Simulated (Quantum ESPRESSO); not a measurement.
# Angle-resolved view of monolayer SiS2, part 4 of 6

Aim: the bands that angle-resolved photoemission would see on monolayer SiS2, and the vacuum level.

Quantum ESPRESSO 7.5; DFT, PBEsol, plane waves, ultrasoft GBRV pseudopotentials, scalar-relativistic.

So far, gap on the k-mesh (eV): step 2 (the crystal that the slab is cut from) 3.18.

**6. Projected DOS and spectra**

projwfc.x splits the states by atom and shell, which the spectra need, since each shell has its own cross section.

Contents of projwfc.in:

```
&projwfc
  prefix = 'pes'
  outdir = './tmp'
  filpdos = 'pes'
  ngauss = 0
  degauss = 0.00882
  DeltaE = 0.05
  Emin = -31.32
  Emax = 10.68
/
```

Run with:

```sh
$ OMP_NUM_THREADS=1 mpirun -n 4 projwfc.x -in projwfc.in > projwfc.out
```

The log of the run:

```text
[banner, memory and clock lines left out]
Program PROJWFC v.7.5 starts

          URL

     ./tmp/pes.save/

     IMPORTANT: XC functional enforced from input :
     Exchange-correlation= PBESOL
                           (   1   4  10   8   0   0   0)
     Any further DFT definition will be discarded
     Please, verify this is what you really want

     negative rho (up, down):  1.730E-03 0.000E+00

     Gaussian broadening (read from input): ngauss,degauss=   0    0.008820

     Calling projwave ....
     one sub-group per band group will be used

     linear algebra parallelized on   4 procs

  Problem Sizes
  natomwfc =           48
  nx       =           24
  nbnd     =           49
  nkstot   =           12
  npwx     =         6120
  nkb      =          216

     Atomic states used for projection
     (read from pseudopotential files):

     state #   1: atom   1 (S  ), wfc  1 (l=0 m= 1)
     state #   2: atom   1 (S  ), wfc  2 (l=1 m= 1)
     state #   3: atom   1 (S  ), wfc  2 (l=1 m= 2)
     state #   4: atom   1 (S  ), wfc  2 (l=1 m= 3)
     state #   5: atom   2 (S  ), wfc  1 (l=0 m= 1)
     state #   6: atom   2 (S  ), wfc  2 (l=1 m= 1)
     state #   7: atom   2 (S  ), wfc  2 (l=1 m= 2)
     state #   8: atom   2 (S  ), wfc  2 (l=1 m= 3)
     state #   9: atom   3 (S  ), wfc  1 (l=0 m= 1)
     state #  10: atom   3 (S  ), wfc  2 (l=1 m= 1)
     state #  11: atom   3 (S  ), wfc  2 (l=1 m= 2)
     state #  12: atom   3 (S  ), wfc  2 (l=1 m= 3)
     state #  13: atom   4 (S  ), wfc  1 (l=0 m= 1)
     state #  14: atom   4 (S  ), wfc  2 (l=1 m= 1)
     state #  15: atom   4 (S  ), wfc  2 (l=1 m= 2)
     state #  16: atom   4 (S  ), wfc  2 (l=1 m= 3)
     state #  17: atom   5 (Si ), wfc  1 (l=0 m= 1)
     state #  18: atom   5 (Si ), wfc  2 (l=1 m= 1)
     state #  19: atom   5 (Si ), wfc  2 (l=1 m= 2)
     state #  20: atom   5 (Si ), wfc  2 (l=1 m= 3)
     state #  21: atom   6 (Si ), wfc  1 (l=0 m= 1)
     state #  22: atom   6 (Si ), wfc  2 (l=1 m= 1)
     state #  23: atom   6 (Si ), wfc  2 (l=1 m= 2)
     state #  24: atom   6 (Si ), wfc  2 (l=1 m= 3)
     state #  25: atom   7 (Si ), wfc  1 (l=0 m= 1)
     state #  26: atom   7 (Si ), wfc  2 (l=1 m= 1)
     state #  27: atom   7 (Si ), wfc  2 (l=1 m= 2)
     state #  28: atom   7 (Si ), wfc  2 (l=1 m= 3)
     state #  29: atom   8 (Si ), wfc  1 (l=0 m= 1)
     state #  30: atom   8 (Si ), wfc  2 (l=1 m= 1)
     state #  31: atom   8 (Si ), wfc  2 (l=1 m= 2)
     state #  32: atom   8 (Si ), wfc  2 (l=1 m= 3)
[...]
state #  41: atom  11 (S  ), wfc  1 (l=0 m= 1)
     state #  42: atom  11 (S  ), wfc  2 (l=1 m= 1)
     state #  43: atom  11 (S  ), wfc  2 (l=1 m= 2)
     state #  44: atom  11 (S  ), wfc  2 (l=1 m= 3)
     state #  45: atom  12 (S  ), wfc  1 (l=0 m= 1)
     state #  46: atom  12 (S  ), wfc  2 (l=1 m= 1)
     state #  47: atom  12 (S  ), wfc  2 (l=1 m= 2)
     state #  48: atom  12 (S  ), wfc  2 (l=1 m= 3)

 k =   0.0000000000  0.0000000000  0.0000000000
==== e(   1) =   -17.51462 eV ====
     psi = 0.090*[#  17]+0.090*[#  21]+0.090*[#  25]+0.090*[#  29]+0.078*[#   9]
          +0.078*[#  13]+0.078*[#  33]+0.078*[#  37]+0.062*[#   1]+0.062*[#   5]
          +0.062*[#  41]+0.062*[#  45]+0.008*[#  10]+0.008*[#  14]+0.008*[#  34]
          +0.008*[#  38]+0.002*[#   2]+0.002*[#   6]+0.002*[#  42]+0.002*[#  46]
          +0.002*[#  11]+0.002*[#  15]+0.002*[#  35]+0.002*[#  39]+0.002*[#   3]
          +0.002*[#   7]+0.002*[#  43]+0.002*[#  47]+0.001*[#  18]+0.001*[#  19]
          +0.001*[#  22]+0.001*[#  23]+0.001*[#  26]+0.001*[#  27]+0.001*[#  30]
          +0.001*[#  31]
    |psi|^2 = 0.994
==== e(   2) =   -16.67435 eV ====
     psi = 0.134*[#   9]+0.134*[#  13]+0.134*[#  33]+0.134*[#  37]+0.056*[#  17]
          +0.056*[#  21]+0.056*[#  25]+0.056*[#  29]+0.026*[#  19]+0.026*[#  23]
          +0.026*[#  27]+0.026*[#  31]+0.010*[#  10]+0.010*[#  14]+0.010*[#  34]
          +0.010*[#  38]+0.008*[#  18]+0.008*[#  22]+0.008*[#  26]+0.008*[#  30]
          +0.004*[#  11]+0.004*[#  15]+0.004*[#  35]+0.004*[#  39]+0.004*[#   4]
          +0.004*[#   8]+0.004*[#  44]+0.004*[#  48]+0.003*[#  20]+0.003*[#  24]
          +0.003*[#  28]+0.003*[#  32]+0.002*[#   3]+0.002*[#   7]+0.002*[#  43]
          +0.002*[#  47]
    |psi|^2 = 0.993
==== e(   3) =   -16.40853 eV ====
     psi = 0.150*[#   1]+0.150*[#   5]+0.150*[#  41]+0.150*[#  45]+0.052*[#  17]
          +0.052*[#  21]+0.052*[#  25]+0.052*[#  29]+0.017*[#  19]+0.017*[#  23]
          +0.017*[#  27]+0.017*[#  31]+0.015*[#  18]+0.015*[#  22]+0.015*[#  26]
          +0.015*[#  30]+0.004*[#   3]+0.004*[#   7]+0.004*[#  43]+0.004*[#  47]
          +0.003*[#  11]+0.003*[#  15]+0.003*[#  35]+0.003*[#  39]+0.003*[#  20]
[...]
+0.001*[#  38]
    |psi|^2 = 0.995
==== e(   4) =   -15.31191 eV ====
     psi = 0.107*[#   1]+0.107*[#   5]+0.107*[#  41]+0.107*[#  45]+0.072*[#   9]
[...]
+0.001*[#  38]+0.001*[#  43]+0.001*[#  47]
    |psi|^2 = 0.995
==== e(   5) =   -15.13112 eV ====
     psi = 0.189*[#   9]+0.189*[#  13]+0.189*[#  33]+0.189*[#  37]+0.039*[#  18]
[...]
|psi|^2 = 0.995
==== e(   6) =   -15.05971 eV ====
     psi = 0.103*[#   1]+0.103*[#   5]+0.103*[#  41]+0.103*[#  45]+0.089*[#   9]
[...]
|psi|^2 = 0.995
==== e(   7) =   -14.98319 eV ====
     psi = 0.192*[#   1]+0.192*[#   5]+0.192*[#  41]+0.192*[#  45]+0.041*[#  20]
[...]
+0.001*[#  46]
    |psi|^2 = 0.994
==== e(   8) =   -14.78061 eV ====
     psi = 0.109*[#   9]+0.109*[#  13]+0.109*[#  33]+0.109*[#  37]+0.094*[#   1]
[...]
+0.018*[#  30]
    |psi|^2 = 0.993
==== e(   9) =   -11.29551 eV ====
     psi = 0.123*[#  17]+0.123*[#  21]+0.123*[#  25]+0.123*[#  29]+0.059*[#   4]
[...]
+0.003*[#  31]
    |psi|^2 = 0.986
==== e(  10) =    -9.95166 eV ====
     psi = 0.083*[#   4]+0.083*[#   8]+0.083*[#  44]+0.083*[#  48]+0.068*[#  17]
[...]
|psi|^2 = 0.986
==== e(  11) =    -8.85973 eV ====
     psi = 0.076*[#  17]+0.076*[#  21]+0.076*[#  25]+0.076*[#  29]+0.052*[#  11]
[...]
+0.002*[#   9]+0.002*[#  13]+0.002*[#  33]+0.002*[#  37]
    |psi|^2 = 0.989
==== e(  12) =    -8.61270 eV ====
     psi = 0.086*[#  10]+0.086*[#  14]+0.086*[#  34]+0.086*[#  38]+0.065*[#   9]
[...]
|psi|^2 = 0.981
==== e(  13) =    -7.71896 eV ====
     psi = 0.075*[#  10]+0.075*[#  14]+0.075*[#  34]+0.075*[#  38]+0.049*[#   9]
[...]
+0.001*[#  36]+0.001*[#  40]
    |psi|^2 = 0.982
==== e(  14) =    -7.59826 eV ====
[...]
+0.002*[#  37]
    |psi|^2 = 0.983
==== e(  15) =    -7.55082 eV ====
     psi = 0.060*[#  20]+0.060*[#  24]+0.060*[#  28]+0.060*[#  32]+0.056*[#   4]
[...]
+0.001*[#  13]+0.001*[#  33]+0.001*[#  37]
    |psi|^2 = 0.983
==== e(  16) =    -7.23626 eV ====
     psi = 0.062*[#  20]+0.062*[#  24]+0.062*[#  28]+0.062*[#  32]+0.053*[#   4]
[...]
+0.002*[#  18]+0.002*[#  22]+0.002*[#  26]+0.002*[#  30]
    |psi|^2 = 0.985
[...]
+0.004*[#  44]+0.004*[#  48]
[...]
+0.001*[#  17]+0.001*[#  21]+0.001*[#  25]+0.001*[#  29]
[...]
+0.001*[#  17]+0.001*[#  21]+0.001*[#  25]+0.001*[#  29]
[...]
+0.001*[#  11]+0.001*[#  15]+0.001*[#  35]+0.001*[#  39]
[...]
+0.001*[#  30]
[...]
+0.001*[#  36]+0.001*[#  40]
[...]
+0.001*[#  15]+0.001*[#  35]+0.001*[#  39]
[...]
+0.002*[#  31]
[...]
+0.002*[#  48]
[...]
+0.003*[#  32]
[...]
+0.004*[#  12]+0.004*[#  16]+0.004*[#  36]+0.004*[#  40]
[...]
+0.001*[#  28]+0.001*[#  32]
[...]
+0.001*[#  22]+0.001*[#  26]+0.001*[#  30]
[...]
+0.001*[#  19]+0.001*[#  23]+0.001*[#  27]+0.001*[#  31]
[...]
+0.001*[#  27]+0.001*[#  31]+0.001*[#  42]+0.001*[#  46]
[...]
+0.001*[#   3]+0.001*[#   7]+0.001*[#  43]+0.001*[#  47]
[...]
+0.003*[#  39]
[...]
+0.005*[#   1]+0.005*[#   5]+0.005*[#  41]+0.005*[#  45]
[...]
+0.003*[#  34]+0.003*[#  35]+0.003*[#  38]+0.003*[#  39]
[...]
+0.003*[#   9]+0.003*[#  13]+0.003*[#  33]+0.003*[#  37]
[...]
+0.002*[#  39]
[...]
+0.002*[#  39]
[...]
+0.002*[#  32]+0.001*[#   2]+0.001*[#   6]
[...]
+0.002*[#  36]+0.002*[#  37]+0.002*[#  40]
[...]
+0.001*[#  28]+0.001*[#  32]
[...]
+0.002*[#  12]+0.002*[#  16]+0.002*[#  36]+0.002*[#  40]
[...]
+0.002*[#  43]+0.002*[#  47]
[...]
k =   0.0000000000  0.2252675388  0.0000000000
[...]
+0.001*[#  18]+0.001*[#  22]+0.001*[#  26]+0.001*[#  30]
[...]
+0.001*[#  38]+0.001*[#  43]+0.001*[#  47]
[...]
+0.001*[#  42]+0.001*[#  46]
[...]
+0.001*[#  17]+0.001*[#  21]+0.001*[#  25]+0.001*[#  29]
[...]
+0.001*[#  12]+0.001*[#  16]+0.001*[#  36]+0.001*[#  40]
[...]
+0.001*[#  13]+0.001*[#  33]+0.001*[#  37]
[...]
+0.004*[#  30]+0.004*[#  36]+0.004*[#  40]
[...]
+0.002*[#  45]
[...]
+0.001*[#  21]+0.001*[#  25]+0.001*[#  29]
[...]
+0.002*[#  30]
[...]
+0.001*[#  26]+0.001*[#  30]
[...]
+0.001*[#  24]+0.001*[#  28]+0.001*[#  32]
[...]
+0.001*[#  25]+0.001*[#  29]
[...]
+0.001*[#  43]+0.001*[#  47]
[...]
+0.003*[#   6]+0.003*[#  42]+0.003*[#  46]
[...]
+0.002*[#  13]+0.002*[#  33]+0.002*[#  37]
[...]
+0.002*[#   5]+0.002*[#  41]+0.002*[#  45]
[...]
+0.002*[#  13]+0.002*[#  33]+0.002*[#  37]
[...]
+0.002*[#  24]+0.002*[#  28]+0.002*[#  32]
[...]
k =   0.0000000000  0.4505350775  0.0000000000
[...]
+0.001*[#  43]+0.001*[#  47]
[...]
+0.001*[#  28]+0.001*[#  32]
[...]
+0.001*[#  29]
[...]
+0.002*[#  41]+0.002*[#  45]
[...]
+0.002*[#  28]+0.002*[#  32]
[...]
+0.002*[#  30]
[...]
+0.002*[#  12]+0.002*[#  16]+0.002*[#  36]+0.002*[#  40]
[...]
+0.002*[#  15]+0.002*[#  35]+0.002*[#  39]
[...]
+0.002*[#  20]+0.002*[#  24]+0.002*[#  28]+0.002*[#  32]
[...]
[... cut ...]
[...]
+0.001*[#  19]+0.001*[#  23]
[...]
+0.002*[#  25]+0.002*[#  29]+0.001*[#  35]+0.001*[#  39]
[...]
+0.002*[#  17]+0.002*[#  21]+0.001*[#  11]+0.001*[#  15]
[...]
+0.001*[#  29]
[...]
+0.001*[#  46]
[...]
+0.003*[#  40]+0.001*[#  25]+0.001*[#  29]
[...]
+0.003*[#  16]+0.001*[#  17]+0.001*[#  21]
[...]
+0.003*[#  17]+0.003*[#  21]+0.001*[#   9]+0.001*[#  13]
[...]
+0.003*[#  25]+0.003*[#  29]+0.001*[#  33]+0.001*[#  37]
[...]
+0.002*[#  26]+0.002*[#  30]+0.002*[#  17]+0.002*[#  21]
[...]
+0.002*[#  18]+0.002*[#  22]+0.002*[#  25]+0.002*[#  29]
[...]
+0.001*[#   9]+0.001*[#  13]
[...]
+0.001*[#  45]+0.001*[#  19]+0.001*[#  23]
[...]
+0.001*[#   5]+0.001*[#  27]+0.001*[#  31]
[...]
+0.002*[#  48]+0.002*[#  41]+0.002*[#  45]
[...]
psi = 0.159*[#  12]+0.159*[#  16]+0.140*[#  36]+0.140*[#  40]+0.083*[#   2]
[...]
+0.002*[#   8]+0.002*[#   1]+0.002*[#   5]
    |psi|^2 = 0.972
==== e(  31) =    -3.51222 eV ====
     psi = 0.131*[#  42]+0.131*[#  46]+0.078*[#  36]+0.078*[#  40]+0.072*[#  43]
[...]
|psi|^2 = 0.982
==== e(  32) =    -3.51222 eV ====
     psi = 0.131*[#   2]+0.131*[#   6]+0.078*[#  12]+0.078*[#  16]+0.072*[#   3]
[...]
|psi|^2 = 0.982
==== e(  33) =     0.62706 eV ====
     psi = 0.061*[#  25]+0.061*[#  29]+0.059*[#  26]+0.059*[#  30]+0.045*[#  44]
[...]
+0.001*[#  38]
    |psi|^2 = 0.844
==== e(  34) =     0.62708 eV ====
     psi = 0.061*[#  17]+0.061*[#  21]+0.059*[#  18]+0.059*[#  22]+0.045*[#   4]
[...]
+0.001*[#  14]
    |psi|^2 = 0.844
==== e(  35) =     0.74258 eV ====
     psi = 0.099*[#  17]+0.099*[#  21]+0.059*[#  25]+0.059*[#  29]+0.045*[#  11]
[...]
+0.002*[#  46]
    |psi|^2 = 0.878
==== e(  36) =     0.74259 eV ====
     psi = 0.099*[#  25]+0.099*[#  29]+0.059*[#  17]+0.059*[#  21]+0.045*[#  35]
[...]
+0.002*[#   6]
    |psi|^2 = 0.878
==== e(  37) =     1.48349 eV ====
     psi = 0.057*[#  20]+0.057*[#  24]+0.041*[#  28]+0.041*[#  32]+0.037*[#  26]
          +0.037*[#  30]+0.036*[#  43]+0.036*[#  47]+0.036*[#  25]+0.036*[#  29]
          +0.032*[#  35]+0.032*[#  39]+0.028*[#  27]+0.028*[#  31]+0.024*[#  19]
          +0.024*[#  23]+0.019*[#   1]+0.019*[#   5]+0.019*[#  17]+0.019*[#  21]
          +0.015*[#   2]+0.015*[#   6]+0.014*[#  12]+0.014*[#  16]+0.011*[#   3]
          +0.011*[#   7]+0.010*[#   4]+0.010*[#   8]+0.009*[#  44]+0.009*[#  48]
          +0.007*[#  18]+0.007*[#  22]+0.007*[#  33]+0.007*[#  37]+0.005*[#  36]
          +0.005*[#  40]+0.003*[#  41]+0.003*[#  45]+0.003*[#  10]+0.003*[#  14]
          +0.002*[#   9]+0.002*[#  13]+0.002*[#  11]+0.002*[#  15]+0.002*[#  42]
          +0.002*[#  46]+0.001*[#  34]+0.001*[#  38]
    |psi|^2 = 0.839
==== e(  38) =     1.48350 eV ====
     psi = 0.057*[#  28]+
```

Wall time 2.3 s (4 MPI ranks of Intel Xeon 6975P-C (Granite Rapids), shared host); 8.5 s of CPU time.

Numbers from this step:

* zero of energy: valence-band maximum
* gap from the DOS mesh: 3.35 eV
* share of occupied states in no projected shell: 0.0161 of the occupied states in the window

The DOS has structure finer than the step of the table below, so its rows give means over 1 eV, whole bins alone (the curve runs from -14.5 to 6.34 eV). Peaks (eV: height): total -11.7: 19.5, -1.6: 15.3, -0.7: 14.9, -0.3: 15.8; S 3p -2.4: 6.91, -1.6: 13.6, -0.7: 14.0, -0.3: 15.0; S 3s -13.7: 3.49, -11.7: 14.9; Si 3p -11.8: 4.26, -4.4: 3.71, 5.1: 5.22, 5.9: 5.46; Si 3s -13.7: 1.87, -7.2: 1.27, -6.8: 1.67, 4.0: 3.29.

The DOS by E, zero at the valence-band maximum; means over each step; values in states/eV/cell:

| E (eV) | total | S 3p | S 3s | Si 3p | Si 3s |
| --- | --- | --- | --- | --- | --- |
| -13 | 2.27 | 0.130 | 1.35 | 0.353 | 0.428 |
| -12 | 9.13 | 0.150 | 6.68 | 2.02 | 0.223 |
| -11 | 1.28 | 0.0133 | 1.01 | 0.247 | 0.00158 |
| -10 | 0 | 0 | 0 | 0 | 0 |
| -9 | 0 | 0 | 0 | 0 | 0 |
| -8 | 0.679 | 0.307 | 0.0249 | 0.0286 | 0.310 |
| -7 | 2.83 | 1.27 | 0.328 | 0.172 | 1.02 |
| -6 | 2.32 | 1.07 | 0.528 | 0.164 | 0.522 |
| -5 | 2.60 | 1.28 | 0.629 | 0.283 | 0.366 |
| -4 | 8.05 | 4.78 | 0.500 | 2.52 | 0.0901 |
| -3 | 5.13 | 3.43 | 0.223 | 1.32 | 0.0677 |
| -2 | 9.88 | 8.02 | 0.499 | 1.10 | 0.0523 |
| -1 | 9.40 | 8.69 | 0.150 | 0.288 | 0.0301 |
| 0 | 7.12 | 6.80 | 0.0350 | 0.107 | 0.0192 |
| 1 | 0 | 0 | 0 | 0 | 0 |
| 2 | 0 | 0 | 0 | 0 | 0 |
| 3 | 0.669 | 0.166 | 0.0487 | 0.250 | 0.109 |
| 4 | 8.02 | 2.69 | 0.409 | 1.85 | 1.96 |
| 5 | 8.26 | 2.29 | 0.456 | 2.99 | 0.659 |

This run's widths, added to any smearing of the DOS itself: Gaussian 0.2 eV, Lorentzian 0.2 eV plus 0.03 an eV of depth. Intensity against binding energy, zero at the valence-band maximum; values in % of the maximum within 13 eV:

| binding energy (eV) | 21.2 eV | 60 eV | 600 eV | 1486.7 eV | 5950 eV |
| --- | --- | --- | --- | --- | --- |
| -1 | 2.61 | 2.83 | 2.42 | 1.22 | 0.473 |
| 0 | 54.0 | 54.0 | 45.3 | 20.6 | 5.43 |
| 1 | 53.9 | 55.5 | 46.6 | 21.9 | 6.75 |
| 2 | 58.6 | 66.7 | 57.1 | 29.5 | 12.6 |
| 3 | 25.6 | 31.8 | 26.5 | 13.7 | 5.94 |
| 4 | 35.3 | 47.1 | 40.0 | 21.9 | 10.9 |
| 5 | 11.7 | 20.5 | 20.6 | 15.3 | 11.9 |
| 6 | 9.17 | 17.4 | 18.2 | 14.2 | 11.5 |
| 7 | 10.3 | 18.8 | 19.9 | 15.5 | 12.4 |
| 8 | 3.23 | 6.12 | 6.54 | 5.16 | 4.15 |
| 9 | 0.669 | 2.53 | 2.81 | 2.51 | 2.30 |
| 10 | 0.371 | 4.05 | 4.70 | 4.53 | 4.41 |
| 11 | - | 19.1 | 22.7 | 22.6 | 22.6 |
| 12 | - | 65.2 | 76.8 | 76.5 | 76.2 |
| 13 | - | 24.4 | 29.0 | 28.7 | 28.2 |
| 14 | - | 24.9 | 30.8 | 30.5 | 29.9 |

Maxima picked by a test of local sharpness, so broad peaks and shoulders can be missing; peaks within 0.45 eV of a curve's cut are left out. Valence peaks, by row:

| photon energy (eV) | binding energy (eV) | height (% of the maximum within 13 eV) | main shell | its share (%) |
| --- | --- | --- | --- | --- |
| 21.2 | 6.732 | 12.25 | S 3p | 91.64 |
| 21.2 | 5.432 | 18.01 | S 3p | 94.83 |
| 21.2 | 4.232 | 36.75 | S 3p | 95.65 |
| 21.2 | 3.682 | 40.6 | S 3p | 95.84 |
| 21.2 | 1.582 | 87.71 | S 3p | 99.28 |
| 21.2 | 0.3322 | 100 | S 3p | 99.79 |
| 60 | 13.68 | 31.78 | S 3s | 72.25 |
| 60 | 11.73 | 84.33 | S 3s | 88.71 |
| 60 | 6.732 | 22.48 | S 3p | 49.33 |
| 60 | 5.432 | 34.44 | S 3p | 48.22 |
| 60 | 4.232 | 50.35 | S 3p | 67.89 |
| 60 | 3.732 | 52.77 | S 3p | 71.77 |
| 60 | 1.582 | 93.84 | S 3p | 90.3 |
| 60 | 0.3822 | 100 | S 3p | 97.43 |
| 600 | 13.68 | 39.19 | S 3s | 73.84 |
| 600 | 11.68 | 100 | S 3s | 93.62 |
| 600 | 6.732 | 23.77 | S 3p | 38.55 |
| 600 | 5.432 | 36.21 | S 3s | 42.46 |
| 600 | 4.232 | 43.21 | S 3p | 66.46 |
| 600 | 3.732 | 44.26 | S 3p | 71.76 |
| 600 | 1.582 | 80.22 | S 3p | 88.64 |
| 600 | 0.3822 | 83.88 | S 3p | 97.01 |
| 1487 | 13.68 | 38.69 | S 3s | 77.4 |
| 1487 | 11.68 | 100 | S 3s | 96.8 |
| 1487 | 6.732 | 18.54 | Si 3s | 41.75 |
| 1487 | 5.432 | 28.45 | S 3s | 55.96 |
| 1487 | 4.282 | 24.47 | S 3p | 51.78 |
| 1487 | 3.732 | 23.49 | S 3p | 60.03 |
| 1487 | 1.632 | 39.69 | S 3p | 78.56 |
| 1487 | 0.3822 | 38.29 | S 3p | 94.32 |
| 5950 | 13.68 | 37.83 | S 3s | 80.67 |
| 5950 | 11.68 | 100 | S 3s | 98.6 |
| 5950 | 6.732 | 14.79 | Si 3s | 48.54 |
| 5950 | 5.432 | 23.24 | S 3s | 69.81 |
| 5950 | 4.282 | 13.11 | S 3s | 69.58 |
| 5950 | 1.682 | 15.07 | S 3s | 50.45 |
| 5950 | 0.5822 | 10.21 | S 3p | 75.63 |
| 5950 | 0.4322 | 10.17 | S 3p | 79.62 |

The intensity has structure finer than the step of the table below, so its rows give means over 1 eV, whole bins alone (the curve runs from -14.5 to 1.44 eV). Peaks (eV: height): S K-beta -0.6: 99.8; S K-beta, E along x -1.6: 81.1; S K-beta, E along y -0.5: 126; S K-beta, E along z -1.6: 121; S L2,3 -11.8: 99.3, -5.5: 16.5.

Shapes are the site's partial DOS without matrix elements, which overweights lines from ligand s bands. Intensity against emission energy less the core level's binding energy, zero at the valence-band maximum; means over each step; 7 of 10 lines; values in % of the unpolarised maximum:

| emission energy less the core level's binding energy (eV) | S K-beta | S K-beta, E along x | S K-beta, E along y | S K-beta, E along z | S L2,3 | Si K-beta | Si K-beta, E along x |
| --- | --- | --- | --- | --- | --- | --- | --- |
| -13 | 2.09 | 2.17 | 1.63 | 2.47 | 29.4 | 26.3 | 33.5 |
| -12 | 1.80 | 1.87 | 1.55 | 1.97 | 76.0 | 59.5 | 64.2 |
| -11 | 1.24 | 1.27 | 1.15 | 1.32 | 32.2 | 30.9 | 28.7 |
| -10 | 1.23 | 1.29 | 1.30 | 1.10 | 3.55 | 6.95 | 6.82 |
| -9 | 1.99 | 2.12 | 2.38 | 1.48 | 1.47 | 3.83 | 3.93 |
| -8 | 5.65 | 6.11 | 7.86 | 2.97 | 1.56 | 4.99 | 5.37 |
| -7 | 12.1 | 13.6 | 16.2 | 6.40 | 4.96 | 9.67 | 11.0 |
| -6 | 15.8 | 17.6 | 15.7 | 14.2 | 9.26 | 14.3 | 16.1 |
| -5 | 23.4 | 23.9 | 18.9 | 27.3 | 10.4 | 35.7 | 37.0 |
| -4 | 42.6 | 48.9 | 39.5 | 39.4 | 7.03 | 92.7 | 89.9 |
| -3 | 46.4 | 56.2 | 42.1 | 40.8 | 4.33 | 69.7 | 55.2 |
| -2 | 75.5 | 73.3 | 61.9 | 91.3 | 7.42 | 48.7 | 41.5 |
| -1 | 91.6 | 74.6 | 93.6 | 107 | 2.94 | 22.0 | 20.4 |
| 0 | 65.3 | 52.8 | 82.9 | 60.3 | 0.818 | 8.73 | 8.87 |

[end of part 4 of 6]

[Logs are printed without paths, hosts, clocks, repeated set-up lines and the standing remarks that a program may print on its own settings, such as how far it seeks lower states.]

[Hosts, paths, dates, database ids (printed as entryN), source tags and the programs' standing remarks are cut or masked in the printed files.]

[Maps of the electrostatic potential energy from the unnamed code leave out the sawtooth potential of an applied field or a dipole correction, so their vacuum need not be flat; work functions include it.]
